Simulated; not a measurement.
# CaTiO3 (Perovskite): the dielectric response by several routes

How strongly does CaTiO3 (Perovskite) screen? Routes: perturbation theory, a sum over states and the RPA step of G0W0.

Calculated with an electronic-structure code; linear response on LDA, plane waves, PAW.

Most raw output is cut from this account.

## 1. The structure

Symmetry: Pnma, No. 62, orthorhombic system. Conventional cell: a = 5.440 Å, b = 7.639 Å, c = 5.380 Å, α = 90.00°, β = 90.00°, γ = 90.00°. Ca has 10 O at 2.36 to 3.05 Å nearest. Nearest to Ti lie 6 O at 1.95 to 1.96 Å. O has 2 Ti at 1.95 Å and 4 Ca at 2.36 to 3.05 Å nearest. O has 2 Ti at 1.96 Å and 3 Ca at 2.38 to 2.66 Å nearest. Farther neighbours and most contacts between anions are not listed.

The cell and positions come from the Crystallography Open Database and are kept as given unless a step says otherwise. The default PAW set here is soft_2. Its files were made with PBE.

## 2. Response to a homogeneous field

The response to a uniform field gives ε∞, a yardstick for the screening that GW builds on its mesh.

This step: dielectric response by perturbation theory, LDA, plane waves, PAW.

Input file input.yaml:

```yaml
crystal:
  lattice:
    - [5.44, 0.0, 0.0]
    - [0.0, 7.639, 0.0]
    - [0.0, 0.0, 5.38]
  atoms:
    - { symbol: Ca, position: [0.0356, 0.25, 0.00648] }
    - { symbol: Ca, position: [0.9644, 0.75, 0.99352] }
    - { symbol: Ca, position: [0.4644, 0.75, 0.50648] }
    - { symbol: Ca, position: [0.5356, 0.25, 0.49352] }
    - { symbol: Ti, position: [0.5, 0.0, 0.0] }
    - { symbol: Ti, position: [0.5, 0.5, 0.0] }
    - { symbol: Ti, position: [0.0, 0.0, 0.5] }
    - { symbol: Ti, position: [0.0, 0.5, 0.5] }
    - { symbol: O, position: [0.9839, 0.25, 0.5711] }
    - { symbol: O, position: [0.0161, 0.75, 0.4289] }
    - { symbol: O, position: [0.5161, 0.75, 0.0711] }
    - { symbol: O, position: [0.4839, 0.25, 0.9289] }
    - { symbol: O, position: [0.2888, 0.0373, 0.2897] }
    - { symbol: O, position: [0.7112, 0.5373, 0.7103] }
    - { symbol: O, position: [0.2112, 0.9627, 0.7897] }
    - { symbol: O, position: [0.7888, 0.4627, 0.2103] }
    - { symbol: O, position: [0.7112, 0.9627, 0.7103] }
    - { symbol: O, position: [0.2888, 0.4627, 0.2897] }
    - { symbol: O, position: [0.7888, 0.0373, 0.2103] }
    - { symbol: O, position: [0.2112, 0.5373, 0.7897] }
kpoints:
  mp_grid: { grid: [4, 4, 4] }
hamiltonian:
  xc: lda
scf:
  occupations: { method: fixed }
dielectric: {}
```

Started as:

```
$ dft run input.yaml --threads 8 --pin off --max-ram 55296MiB --backend cuda --events-out ev --progress --plain --runs-dir out --devices 1 --max-vram 24GiB
```

It took 25 s on 1 × NVIDIA H100 80GB HBM3 with 8 threads of AMD EPYC 7R13 (Zen 3), shared host; peak memory 5.2 GiB; 1.9 min of CPU time.

Numbers from this step:

| Quantity | Value |
| --- | --- |
| stated error of ε∞ | 0.02 |

One over ε∞ averages 0.16, under the quarter of exact exchange in PBE0, which by this rule of thumb may open the gap too far.

High-frequency dielectric tensor:

```
6.39 0.00 0.00
0.00 6.35 0.00
0.00 0.00 6.32
```

Born effective charge (e), principal values of the symmetric part by kind of site:

```csv
atom,atoms with these values,low,middle,high,mean
Ca1,4,2.29,2.44,2.63,2.45
Ti5,4,6.88,7.08,7.18,7.05
O9,4,-5.55,-2.09,-1.88,-3.17
O13,8,-5.51,-2.04,-1.93,-3.16
```

In full for O9:

```
-1.89  0.00 -0.14
 0.00 -5.55  0.00
 0.04  0.00 -2.07
```

## 3. Independent-particle spectrum

The independent-particle spectrum shows where the oscillator strength lies, before excitons and local fields.

This step: independent-particle optics on LDA, plane waves, PAW.

Edit input.yaml of step 2 so:

```diff
@@ -32,2 +32,4 @@
   occupations: { method: fixed }
-dielectric: {}
+  n_extra_bands: 153
+output:
+  optics: { e_range: [0, 25], de: 0.1, sigma: 0.2 }
```

The job ended after 43 s (1 × NVIDIA H100 80GB HBM3 with 8 threads; peak memory 6.1 GiB; 2.4 min of CPU time).

Numbers from this step:

```yaml
eps_infinity_without_local_fields_xx_yy_zz: 6.593, 6.565, 6.566
electrons_in_the_f_sum_xx_yy_zz: 101.9, 101.9, 102.0
bands_in_the_explicit_sum_the_static_value_is_completed_to_all_bands: 233
```

The sum gives ε∞ = 6.59 and 6.57 without local fields.

The ε₂ has structure finer than the step of the table below, so its rows give means over 1 eV, whole bins alone (the curve runs from 0 to 25 eV). Peaks (eV: height): xx 4.4: 9.65, 8.0: 6.18, 19.3: 2.27; yy 4.4: 10.5, 8.1: 6.32, 19.3: 2.31; zz 4.3: 9.54, 8.0: 6.55, 19.4: 2.30.

Independent particles, no local fields, Gaussian width 0.2 eV. Table of ε₂ by photon energy; means over each step:

| photon energy (eV) | xx | yy | zz |
| --- | --- | --- | --- |
| 1 | 0 | 0 | 0 |
| 2 | 0.138 | 0.119 | 0.116 |
| 3 | 4.11 | 3.79 | 3.86 |
| 4 | 7.75 | 7.92 | 7.72 |
| 5 | 5.38 | 5.48 | 5.27 |
| 6 | 3.78 | 3.70 | 3.85 |
| 7 | 4.54 | 4.27 | 4.39 |
| 8 | 5.68 | 5.61 | 6.02 |
| 9 | 4.18 | 4.78 | 4.46 |
| 10 | 2.96 | 2.97 | 2.81 |
| 11 | 2.16 | 2.42 | 2.46 |
| 12 | 1.09 | 1.10 | 1.26 |
| 13 | 0.778 | 0.620 | 0.803 |
| 14 | 0.794 | 0.701 | 0.788 |
| 15 | 0.748 | 0.827 | 0.753 |
| 16 | 0.885 | 0.974 | 0.870 |
| 17 | 1.36 | 1.28 | 1.29 |
| 18 | 1.32 | 1.31 | 1.37 |
| 19 | 1.96 | 1.91 | 1.90 |
| 20 | 2.00 | 1.87 | 1.81 |
| 21 | 1.38 | 1.40 | 1.36 |
| 22 | 0.870 | 0.943 | 0.938 |
| 23 | 0.915 | 1.00 | 0.967 |
| 24 | 0.796 | 0.775 | 0.852 |

The loss function has structure finer than the step of the table below, so its rows give means over 1 eV, whole bins alone (the curve runs from 0 to 25 eV). Peaks (eV: height): xx 12.5: 1.20, 14.6: 0.598, 21.7: 0.950; yy 12.6: 1.56, 21.5: 0.854; zz 12.7: 1.19, 21.7: 0.868.

Independent particles, no local fields, Gaussian width 0.2 eV. Table of loss function by photon energy; means over each step:

```csv
photon energy (eV),xx,yy,zz
1,0,0,0
2,0.00142,0.00129,0.00125
3,0.0377,0.0354,0.0364
4,0.0706,0.0651,0.0689
5,0.182,0.183,0.180
6,0.169,0.172,0.161
7,0.142,0.150,0.143
8,0.163,0.152,0.149
9,0.240,0.208,0.223
10,0.332,0.328,0.350
11,0.434,0.381,0.390
12,0.891,0.815,0.745
13,0.971,1.18,1.06
14,0.554,0.518,0.647
15,0.458,0.423,0.491
16,0.283,0.327,0.321
17,0.337,0.354,0.324
18,0.338,0.351,0.359
19,0.311,0.307,0.326
20,0.463,0.486,0.502
21,0.711,0.693,0.679
22,0.819,0.740,0.770
23,0.605,0.637,0.606
24,0.535,0.576,0.575
```

Independent particles, no local fields, Gaussian width 0.2 eV. ε₁ against photon energy:

```
photon energy (eV)        xx       yy       zz
               0.0      6.54     6.51     6.51
               0.5      6.60     6.57     6.57
               1.0      6.80     6.76     6.76
               1.5      7.20     7.15     7.15
               2.0      8.03     7.94     7.94
               2.5      10.3     10.1     10.1
               3.0      9.38     9.36     9.33
               3.5      8.39     8.64     8.58
               4.0      7.40     8.22     7.77
               4.5      2.62     2.32     2.63
               5.0     0.493    0.350    0.474
               5.5      2.90     2.70     3.11
               6.0      2.62     2.66     2.91
               6.5      3.12     3.07     3.14
               7.0      3.68     3.49     3.52
               7.5      2.56     2.66     3.30
               8.0      1.51     2.55     1.66
               8.5  -0.00947    0.553   0.0768
               9.0    -0.405   -0.502   -0.627
               9.5    -0.542   -0.922   -0.770
              10.0    -0.341   -0.500   -0.394
              10.5    -0.501   -0.374   -0.180
              11.0    -0.565   -0.698   -0.342
              11.5    -0.681   -0.979   -0.861
              12.0    -0.278   -0.582   -0.474
              12.5     0.143  -0.0691  -0.0464
              13.0     0.449    0.367    0.317
              13.5     0.634    0.691    0.558
              14.0     0.973    0.949    0.823
              14.5     0.879     1.08    0.857
              15.0      1.05     1.11    0.954
              15.5      1.31     1.31     1.26
              16.0      1.53     1.43     1.38
              16.5      1.72     1.53     1.57
              17.0      1.44     1.37     1.55
              17.5      1.32     1.37     1.33
              18.0      1.51     1.42     1.41
              18.5      1.64     1.54     1.48
              19.0      1.67     1.74     1.58
              19.5     0.992    0.877    0.777
              20.0     0.581    0.620    0.650
              20.5     0.269    0.503    0.394
              21.0     0.280    0.190    0.447
              21.5     0.268    0.377    0.350
              22.0     0.568    0.629    0.590
              22.5     0.762    0.801    0.761
              23.0     0.861    0.743    0.873
              23.5     0.843    0.753    0.806
              24.0     0.864    0.780    0.802
              24.5      1.09     1.10    0.996
              25.0      1.64     1.63     1.51
```

## 4. RPA screening from the G0W0 run

Now the one-shot GW correction: screening in the RPA, then the self-energy of the levels asked for.

This step: G0W0 on LDA, plane waves, PAW.

Edit input.yaml of step 3 so:

```diff
@@ -27,3 +27,3 @@
 kpoints:
-  mp_grid: { grid: [4, 4, 4] }
+  mp_grid: { grid: [4, 2, 4] }
 hamiltonian:
@@ -32,4 +32,7 @@
   occupations: { method: fixed }
-  n_extra_bands: 153
-output:
-  optics: { e_range: [0, 25], de: 0.1, sigma: 0.2 }
+gw:
+  n_empty_bands: 932
+  ecut_chi: 150.0
+  qp_bands: [v4, c4]
+  qp_kpoints: band_edges
+  screening: { model: contour_deformation }
```

It took 51 s on 1 × NVIDIA H100 80GB HBM3 with 8 threads; peak memory 5.1 GiB; 2.1 min of CPU time.

Numbers from this step:

- bands summed: 1012
- RPA ε∞ on this mesh (eigenvalues): 6.215, 6.327, 6.471
- plane waves in the screening matrix: 923
- G0W0 gap on the mesh: 4.057 eV
- k of the valence top: 0, 0, 0
- k of the conduction bottom: 0, 0, 0
- starting gap on the mesh: 2.334 eV
- least direct G0W0 gap on the computed points: 4.057 eV

The gap on the mesh goes from 2.33 eV to 4.06 eV, a correction of +1.72 eV. Between the two edge states, bare exchange in place of the xc potential would open the gap by 12.59 eV, and correlation takes back 10.88 eV.

Mean over the mesh in bins of 0.25 1/Å. Table of static inverse dielectric function, diagonal by length of q+G:

```
length of q+G (Å⁻¹)  static inverse dielectric function, diagonal
               0.29                                         0.181
               0.52                                         0.221
               0.77                                         0.277
               1.00                                         0.334
               1.26                                         0.405
               1.51                                         0.470
               1.75                                         0.532
               2.00                                         0.588
               2.25                                         0.640
               2.50                                         0.685
               2.74                                         0.725
               3.00                                         0.762
               3.26                                         0.792
               3.51                                         0.817
               3.75                                         0.838
               4.00                                         0.857
               4.25                                         0.874
               4.51                                         0.890
               4.76                                         0.904
               5.01                                         0.916
               5.26                                         0.928
               5.50                                         0.938
               5.76                                         0.947
               6.00                                         0.955
               6.20                                         0.961
```

## 5. The values together

Times are wall times on 1 × NVIDIA H100 80GB HBM3 with 8 threads of AMD EPYC 7R13 (Zen 3), shared host, good to a factor of about two.

| method | mesh | ε∞, low | middle | high | mean | time |
| --- | --- | --- | --- | --- | --- | --- |
| perturbation theory (local fields and xc kernel) | 4×4×4 (response on 384 points) | 6.32 | 6.35 | 6.39 | 6.35 | 25 s |
| sum over states (no local fields) | 4×4×4 | 6.57 | 6.57 | 6.59 | 6.57 | 43 s |
| RPA with local fields, on the GW mesh | 4×2×4 | 6.22 | 6.33 | 6.47 | 6.34 | 51 s |

## 6. Outcome

| Quantity | Value |
| --- | --- |
| perturbation theory (local fields and xc kernel) | 6.32, 6.35, 6.39 |
| sum over states (no local fields) | 6.57, 6.57, 6.59 |
| RPA with local fields, on the GW mesh | 6.22, 6.33, 6.47 |

In words: Mean Born effective charge: Ca1 2.45, Ti5 7.05, O9 -3.17, O13 -3.16 e. The most distinct maxima of the ε₂ (xx) lie at 4.4, 8.0 and 19.3 eV, the highest at 4.4 eV. The most distinct maxima of the loss function (xx) lie at 12.5, 14.6 and 21.7 eV, the highest at 12.5 eV. The sum without local fields gives 6.57 in the mean against 6.35 by perturbation theory; local fields lower ε∞ and the xc kernel gives part of it back, though the sum also carries the error of its own mesh. The RPA values on the 4×2×4 mesh average 1.00 times those of perturbation theory (means 6.34 and 6.35). Without the xc kernel RPA should lie a little lower; here the means agree. LDA usually puts the gap too low, which tends to raise ε∞. Ions are clamped, so the lattice part of the static constant is not in these numbers.

[Paths, hosts, dates, memory and timing lines, banners, echoed tables and standing remarks are left out of the program output.]

[Logs are printed without paths, hosts, clocks, repeated set-up lines and the standing remarks that a program may print on its own settings, such as how far it seeks lower states.]

[Runs of the session that timed out or met a known fault of the program may be left out.]

[Cells called generated may have been cut or substituted from an entry of the Crystallography Open Database or the Materials Project.]

[Hosts, paths, dates, database ids (printed as entryN), source tags and the programs' standing remarks are cut or masked in the printed files.]
